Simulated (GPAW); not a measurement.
# Angle-resolved view of the (100) face of fcc Sr (6-atom slab), part 4 of 4

Aim: the bands that angle-resolved photoemission would see on the (100) face of fcc Sr (6-atom slab), and the vacuum level.

GPAW 26.7.0; DFT, PBEsol, PAW datasets of GPAW, plane waves, scalar-relativistic.

So far, gap on the k-mesh (eV): step 2 (the crystal that the slab is cut from) 0.0506.

## (4) Bands by layer (continued)

States with weight above 0.08 nearest the zero at (½,0) of the zone, within the window kept, -3.6 to 1.9 eV (levels that the program groups as degenerate share a row):

| E (eV) | weight, total | weight, top | weight, middle |
| --- | --- | --- | --- |
| -0.58 | 2.00 | 0.17 | 0.43 |
| -0.33 | 2.00 | 0.41 | 0.03 |
| 0.01 | 2.00 | 0.45 | 0.39 |
| 0.37 | 2.00 | 0.27 | 0.30 |
| 0.40 | 2.00 | 0.41 | 0.03 |
| 0.52 | 2.00 | 0.25 | 0.74 |
| 0.69 | 2.00 | 0.15 | 0.09 |
| 0.89 | 2.00 | 0.04 | 0.75 |
| 1.79 | 4.00 | 1.96 | 0.00 |

States with weight above 0.08 nearest the zero at Γ of the zone, within the window kept, -3.6 to 1.9 eV (levels that the program groups as degenerate share a row):

| E (eV) | weight, total | weight, top | weight, middle |
| --- | --- | --- | --- |
| -1.33 | 1.00 | 0.19 | 0.15 |
| -0.79 | 1.00 | 0.09 | 0.21 |
| 0.33 | 1.00 | 0.13 | 0.18 |
| 0.45 | 1.00 | 0.25 | 0.02 |
| 0.47 | 1.00 | 0.42 | 0.01 |
| 0.49 | 1.00 | 0.42 | 0.01 |
| 0.79 | 1.00 | 0.24 | 0.27 |
| 1.25 | 1.00 | 0.20 | 0.14 |
| 1.30 | 1.00 | 0.06 | 0.28 |
| 1.81 | 1.00 | 0.15 | 0.21 |

States with weight above 0.08 nearest the zero at (0,½) of the zone, within the window kept, -3.6 to 1.9 eV (levels that the program groups as degenerate share a row):

| E (eV) | weight, total | weight, top | weight, middle |
| --- | --- | --- | --- |
| -1.37 | 2.00 | 0.16 | 0.42 |
| -1.25 | 2.00 | 0.23 | 0.33 |
| -1.07 | 2.00 | 0.58 | 0.23 |
| 0.10 | 2.00 | 0.51 | 0.24 |
| 0.32 | 2.00 | 0.42 | 0.42 |
| 0.69 | 2.00 | 0.46 | 0.24 |
| 1.18 | 2.00 | 0.39 | 0.32 |
| 1.75 | 2.00 | 0.54 | 0.16 |

States with weight above 0.08 nearest the zero at (½,½) of the zone, within the window kept, -3.6 to 1.9 eV (levels that the program groups as degenerate share a row):

| E (eV) | weight, total | weight, top | weight, middle |
| --- | --- | --- | --- |
| -1.37 | 2.00 | 0.16 | 0.42 |
| -1.25 | 2.00 | 0.23 | 0.33 |
| -1.07 | 2.00 | 0.58 | 0.23 |
| 0.10 | 2.00 | 0.51 | 0.24 |
| 0.32 | 2.00 | 0.42 | 0.42 |
| 0.69 | 2.00 | 0.46 | 0.24 |
| 1.18 | 2.00 | 0.39 | 0.32 |
| 1.75 | 2.00 | 0.54 | 0.16 |

The largest force component on a free atom is 0.028 eV/Å, so the atoms are at rest for these settings too.

## (5) Other settings: width = 0.1

This step: DFT, PBEsol, PAW datasets of GPAW, plane waves, scalar-relativistic; changed: width = 0.1 (GPAW 26.7.0).

Some settings are changed to see whether the read-outs move.

run.py reads:

```python
import json
import numpy as np
from ase import Atoms
from ase.parallel import paropen
from gpaw import GPAW, PW, FermiDirac, Mixer, MixerDif, setup_paths

setup_paths.insert(0, '.')
atoms = Atoms(['Sr', 'Sr', 'Sr', 'Sr', 'Sr', 'Sr'],
              cell=[[4.302533, 0.0, 0.0], [-4.302533, 4.302533, 0.0], [0.0, 0.0, 28.21175]],
              scaled_positions=[[1.0, 1.0, 0.758148], [1.0, 0.5, 0.657215], [1.0, 1.0, 0.55392], [1.0, 0.5, 0.44608], [1.0, 1.0, 0.342753], [1.0, 0.5, 0.241891]],
              pbc=(True, True, True))
params = dict(mode=PW(420),
              xc='PBEsol',
              kpts={'size': (12, 12, 1), 'gamma': True},
              occupations={'name': 'fermi-dirac', 'width': 0.1},
              nbands=-18,
              maxiter=200,
              txt='gs.txt',
              mixer=Mixer(0.05, 8, 80))
atoms.calc = calc = GPAW(**params)
atoms.get_potential_energy()
ef = calc.get_fermi_level()
nk, ns = len(calc.get_ibz_k_points()), calc.get_number_of_spins()
out = dict(free=atoms.get_potential_energy(force_consistent=True), ef=ef, nel=calc.get_number_of_electrons(), cell=atoms.cell[:], frac=atoms.get_scaled_positions(wrap=False),
           eig=[[calc.get_eigenvalues(k, s) for k in range(nk)] for s in range(ns)], forces=atoms.get_forces(apply_constraint=False))
out['v'] = calc.get_electrostatic_potential().mean(axis=(0, 1))
dos = calc.dos(shift_fermi_level=False)
e = ef + np.arange(-30, 12, 0.05)
out['e'], out['dos'] = e - ef, dos.raw_dos(e, width=0.15)
with paropen('out.json', 'w') as f:
    json.dump(out, f, default=lambda a: a.tolist())
```

The run is started by

```bash
gpaw-setup -f PBEsol Sr > setup.log
OMP_NUM_THREADS=1 mpirun -n 4 gpaw python run.py > run.log
```

Numbers of over 12 decimals in the logs are rounded to 6 here.

What it wrote:

```text
__  _  _
 | _ |_)|_||  |
 |__||  | ||/\| - 26.7.0

units:  Angstrom and eV
cores:  4
OpenMP: True

Versions:

Paths:

Git-hashes:

OMP_NUM_THREADS: 1

Environment variables:
  GPAW_CPUPY:          False
  GPAW_DEBUG:          False
  GPAW_MPI_BACKEND:    cgpaw
  GPAW_MPI_OPTIONS:    None
  GPAW_NO_C_EXTENSION: False
  GPAW_NO_GPU_MPI:     False
  GPAW_TRACE:          False
  GPAW_USE_GPUS:       False

Input parameters:
  mode=PW(ecut=420.0),
  kpts=MonkhorstPack(size=(12, 12, 1), gamma=True),
  maxiter=200,
  mixer=Pulay(name='pulay', nmaxold=8, beta=0.05, weight=80, sigma=0.015, g_ss=None),
  nbands=-18,
  occupations=Occupations(name='fermi-dirac', width=0.1),
  xc=XC(name='PBEsol')

Diagonalizing LCAO Hamiltonian
Converting LCAO to pw mode

         Sr

            Sr

         Sr

            Sr

         Sr

            Sr

Atoms  # Å, Bohr magnetons
|   | symbol |        x |        y |         z |    initial magnetic moments |
|---|--------|----------|----------|-----------|-----------------------------|
| 0 |     Sr | 0.000000 | 4.302533 | 21.388682 | ( 0.0000,  0.0000,  0.0000) |
| 1 |     Sr | 2.151267 | 2.151267 | 18.541185 | ( 0.0000,  0.0000,  0.0000) |
| 2 |     Sr | 0.000000 | 4.302533 | 15.627053 | ( 0.0000,  0.0000,  0.0000) |
| 3 |     Sr | 2.151267 | 2.151267 | 12.584697 | ( 0.0000,  0.0000,  0.0000) |
| 4 |     Sr | 0.000000 | 4.302533 |  9.669662 | ( 0.0000,  0.0000,  0.0000) |
| 5 |     Sr | 2.151267 | 2.151267 |  6.824168 | ( 0.0000,  0.0000,  0.0000) |

Unit cell  # Å
| periodic |         x |        y |         z |   lengths |     angles |
|----------|-----------|----------|-----------|-----------|------------|
|      yes |  4.302533 | 0.000000 |  0.000000 |  4.302533 |  90.000000 |
|      yes | -4.302533 | 4.302533 |  0.000000 |  6.084701 |  90.000000 |
|      yes |  0.000000 | 0.000000 | 28.211750 | 28.211750 | 135.000000 |

Number of symmetries: 4
Symmetry operations  # r_c * U_cc + t_c -> r_c
|   | kind |            matrix            |
|---|------|------------------------------|
| 0 |  σ   |  1, 1, 0,  0,-1, 0,  0, 0, 1 |
| 1 |  E   |  1, 0, 0,  0, 1, 0,  0, 0, 1 |
| 2 |  C2  | -1, 0, 0,  0,-1, 0,  0, 0, 1 |
| 3 |  σ   | -1,-1, 0,  0, 1, 0,  0, 0, 1 |

BZ-sampling:
  Number of BZ points: 144
  Number of IBZ points: 43

  Monkhorst-Pack size: [12, 12, 1]
  Monkhorst-Pack shift: [0.041667, 0.041667, 0.0]

K-points  # in reciprocal-cell coordinates
|     |                                coordinates |     weight |
|-----|--------------------------------------------|------------|
|   0 | ( -0.00000000,  -0.00000000,   0.00000000) | 0.00694444 |
|   1 | (  0.08333333,  -0.16666667,   0.00000000) | 0.01388889 |
|   2 | (  0.08333333,  -0.08333333,   0.00000000) | 0.02777778 |
|   3 | (  0.08333333,  -0.00000000,   0.00000000) | 0.01388889 |
|   4 | (  0.16666667,  -0.33333333,   0.00000000) | 0.01388889 |
|   5 | (  0.16666667,  -0.25000000,   0.00000000) | 0.02777778 |
|   6 | (  0.16666667,  -0.16666667,   0.00000000) | 0.02777778 |
|   7 | (  0.16666667,  -0.08333333,   0.00000000) | 0.02777778 |
|   8 | (  0.16666667,  -0.00000000,   0.00000000) | 0.01388889 |
|   9 | (  0.25000000,  -0.41666667,   0.00000000) | 0.02777778 |
| ... |                                            |            |
|  42 | (  0.50000000,   0.50000000,   0.00000000) | 0.01388889 |

Plane wave coefficients: 10270
Cutoff: 420.0 eV

Spin-components: 1 (collinear spins)
Bands:           48
Projectors:      30
Spin-degeneracy: 2
Datatype:        complex128

  Storage: CPU
  Wave functions: 334_962_432 bytes (83_740_608 per core)
  Projectors: 139_567_680 bytes (34_891_920 per core)

Parallelization:
  kpt:    4
  domain: 1
  band:   1

Density:
  Valence electrons: 60.0
  Components: 1
  Grid points: [ 30  30 135]
  Charge: 0.0  # |e|

Potential:
  Grid points: [ 30  30 135]

species:
  Sr:
    name:    Strontium
    Z:       38.0
    valence: 10
    core:    28
    charge:  0.0  # [|e|]
    compensation charges:
      type: gauss
      rc: 0.40  # [Å]
      lmax: 2
    cutoffs:
      filter: 2.39  # [Å]
      core: 1.85  # [Å]
    projectors
    | kind |    occ | energy [eV] | rcut [Å] |
    |------|--------|-------------|----------|
    |   4s |  2.000 |     -40.857 |    1.291 |
    |   5s |  2.000 |      -3.535 |    1.291 |
    |   4p |  6.000 |     -22.811 |    1.291 |
    |    p |        |       4.401 |    1.291 |
    |    d |        |       0.000 |    1.254 |

    Using partial waves for Sr as LCAO basis

Reference energy: -518667.513870  # eV

eigensolver:
  PPCG
  Converge bands: occupied
  niter=2

density mixing:
  Pulay-Mixer
  Linear mixing parameters: 0.05
  Old densities: 8
  Fourier metric: weight=80, sigma=0.015

occupation numbers:
  Fermi-Dirac:
    width: 0.1000  # eV

poisson solver:
  ecut: 3360.0  # eV

xc functional:
  name: PBEsol with 2 nearest neighbor stencil

Initialization done in: 4.752 s

convergence criteria:
- Maximum [total energy] change in last 3 cyles: 0.0005 eV / valence electron
- Maximum integral of absolute [dens]ity change: 0.0001 electrons / valence electron
- Maximum integral of absolute [eigenst]ate change: 4e-08 eV^2 / valence electron
maximum number of iterations: 200

SCF iterations
|iter     |     time |      energy | eigst |  dens |
|---------|----------|-------------|-------|-------|
|iter:   1|       0s |   -8.001817 | +0.67 |       |
|iter:   2|      11s |  -10.162697 | -0.74 | -1.50 |
|iter:   3|      24s |  -10.653305 | -1.48 | -1.49 |
|iter:   4|      32s |  -10.735578 | -2.17 | -1.43 |
|iter:   5|      43s |  -10.710954 | -2.88 | -1.42 |
|iter:   6|      52s |  -10.735928c| -3.31 | -1.45 |
|iter:   7|      60s |  -10.877269 | -2.97 | -1.44 |
|iter:   8|      72s |  -11.217856 | -3.21 | -1.44 |
|iter:   9|      87s |  -10.560554 | -2.94 | -1.37 |
|iter:  10|     102s |  -10.472377 | -3.89 | -1.53 |
|iter:  11|     116s |  -10.274685 | -2.93 | -1.58 |
|iter:  12|     130s |  -10.285852 | -3.79 | -1.90 |
|iter:  13|     144s |  -10.278151c| -4.29 | -1.92 |
|iter:  14|     154s |  -10.292676c| -3.69 | -1.96 |
|iter:  15|     163s |  -10.290544c| -4.99 | -2.33 |
|iter:  16|     174s |  -10.290046c| -4.61 | -2.37 |
|iter:  17|     186s |  -10.289761c| -4.87 | -2.48 |
|iter:  18|     197s |  -10.290032c| -5.46 | -2.57 |
|iter:  19|     206s |  -10.290068c| -5.57 | -2.66 |
|iter:  20|     215s |  -10.289979c| -5.17 | -2.75 |
|iter:  21|     223s |  -10.290015c| -5.92 | -2.93 |
|iter:  22|     232s |  -10.290091c| -6.54 | -2.99 |
|iter:  23|     240s |  -10.290133c| -6.75 | -3.14 |
|iter:  24|     249s |  -10.290148c| -6.14 | -3.28 |
|iter:  25|     263s |  -10.290150c| -7.63c| -3.78 |
|iter:  26|     275s |  -10.290146c| -7.88c| -3.83 |
|iter:  27|     280s |  -10.290147c| -8.00c| -3.94 |
|iter:  28|     292s |  -10.290147c| -8.06c| -3.99 |
|iter:  29|     299s |  -10.290146c| -7.83c| -4.21c|

Converged in 29 steps
SCF loop duration: 309.709 s (10.680 s/step)
Energy contributions relative to reference atoms: (reference = -518667.513870)

Energy contributions:
  Kinetic:          -8.985560
  Coulomb:          17.794195
  Zero:             -0.911014
  External:          0.000000
  Xc:              -18.059716
  Entropy:          -0.256102
  Spinorbit:         0.000000
  ----------------------------
  Free energy:     -10.418197
  Extrapolated:    -10.290146

dipole moment: (-50.792525, -50.792520, -0.000100)  # |e|*Ang

Fermi level: 1.322
Eigenvalues  # (at kpt = [-0.000, -0.000, 0.000])
| band index |      eig [eV] | occ [0-2] |
|------------|---------------|-----------|
|          0 |       -35.663 |     2.000 |
|        ... |               |           |
|         22 |       -17.001 |     2.000 |
|         23 |       -17.001 |     2.000 |
|         24 |        -2.225 |     2.000 |
|         25 |        -1.928 |     2.000 |
|         26 |        -1.385 |     2.000 |
|         27 |        -0.710 |     2.000 |
|         28 |         0.025 |     2.000 |
|         29 |         0.558 |     1.999 |
|         30 |         1.678 |     0.055 |
|         31 |         1.799 |     0.017 |
|         32 |         1.833 |     0.012 |
|         33 |         1.847 |     0.010 |
|         34 |         2.146 |     0.001 |
|         35 |         2.599 |     0.000 |
|         36 |         2.645 |     0.000 |
|         37 |         3.164 |     0.000 |
|        ... |               |           |
|         47 |         4.051 |     0.000 |

No gap
No difference between direct/indirect transitions

Forces  # eV/Ang
|        x |        y |        z |
|----------|----------|----------|
|  0.00000 |  0.00000 | -0.00472 |  # Sr   0
|  0.00000 |  0.00000 | -0.02024 |  # Sr   1
|  0.00000 |  0.00000 | -0.08392 |  # Sr   2
| -0.00000 | -0.00000 |  0.08389 |  # Sr   3
| -0.00000 | -0.00000 |  0.02345 |  # Sr   4
|  0.00000 |  0.00000 |  0.00177 |  # Sr   5

Force computation time: 0.554  # s
```

The job ended after 5.3 min (4 MPI ranks of Intel Xeon Platinum 8488C (Sapphire Rapids), shared host).

Numbers from this step:

- free energy: -10.42 eV
- Fermi energy: 1.322 eV
- work function, upper face: 2.572 eV
- work function, lower face: 2.572 eV
- DOS at the Fermi level: 7.398 states/eV/cell

The DOS has structure finer than the step of the table below, so its rows give means over 0.5 eV, whole bins alone (the curve runs from -20.4 to 1.85 eV). Peaks (eV: height): -18.95: 39.9, -18.45: 68.4, 0.65: 17.3.

DOS against E, zero at the Fermi level; means over each step:

E (eV), DOS (states/eV/cell) and a bar:
```
    -20.0        0.0 
    -19.5        0.3 
    -19.0       23.7 ################
    -18.5       43.8 ##############################
    -18.0        4.2 ###
    -17.5        0.0 
    -17.0        0.0 
    -16.5        0.0 
    -16.0        0.0 
    -15.5        0.0 
    -15.0        0.0 
    -14.5        0.0 
    -14.0        0.0 
    -13.5        0.0 
    -13.0        0.0 
    -12.5        0.0 
    -12.0        0.0 
    -11.5        0.0 
    -11.0        0.0 
    -10.5        0.0 
    -10.0        0.0 
     -9.5        0.0 
     -9.0        0.0 
     -8.5        0.0 
     -8.0        0.0 
     -7.5        0.0 
     -7.0        0.0 
     -6.5        0.0 
     -6.0        0.0 
     -5.5        0.0 
     -5.0        0.0 
     -4.5        0.0 
     -4.0        0.0 
     -3.5        0.4 
     -3.0        1.3 #
     -2.5        2.0 #
     -2.0        2.7 ##
     -1.5        3.6 ##
     -1.0        5.2 ####
     -0.5        5.8 ####
      0.0        7.6 #####
      0.5       15.2 ##########
      1.0       12.2 ########
      1.5       10.6 #######
```

Side by side:

| quantity | this run | base run | difference |
| --- | --- | --- | --- |
| work function, upper face (eV) | 2.5725 | 2.5327 | 0.0398 |
| work function, lower face (eV) | 2.5725 | 2.5327 | 0.0398 |
| DOS at the Fermi level (states/eV/cell) | 7.398 | 8.143 | -0.745 |

One result that differs is the work function, upper face, 2.57 eV against 2.53 eV.

The work function move by 0.04 eV at most against the base run, so this change doesn't matter for them.

## (6) Summary of results

```yaml
work_function: 2.53 eV
states_held_at_the_top: 0.47 eV at Γ (42 % on each face); 0.49 eV at Γ (42 % on each face); 1.79 eV at (½,0) (49 % on each face)
```

In words: The Fermi level of the (100) face of fcc Sr (6-atom slab) lies 2.53 eV below the vacuum. 3 levels of weight over 0.3 between −3.0 and 1.9 eV at the labelled points keep to the outer layers (over 36 % in the top region, under 6 % in the middle), as surface states do (in so thin a slab a quantum-well level with a node in the middle can look the same); of these the nearest to the zero is at 0.47 eV (Γ), an empty state that only inverse or two-photon photoemission would see. Small or evenly spaced maxima in the DOS and spectra can be ripples of the k-mesh or the slab's few quantum-well levels.

[Logs are printed without paths, hosts, clocks, repeated set-up lines and the standing remarks that a program may print on its own settings, such as how far it seeks lower states.]

[Hosts, paths, dates, database ids (printed as entryN), source tags and the programs' standing remarks are cut or masked in the printed files.]

[Maps of the electrostatic potential energy from the unnamed code leave out the sawtooth potential of an applied field or a dipole correction, so their vacuum need not be flat; work functions include it.]
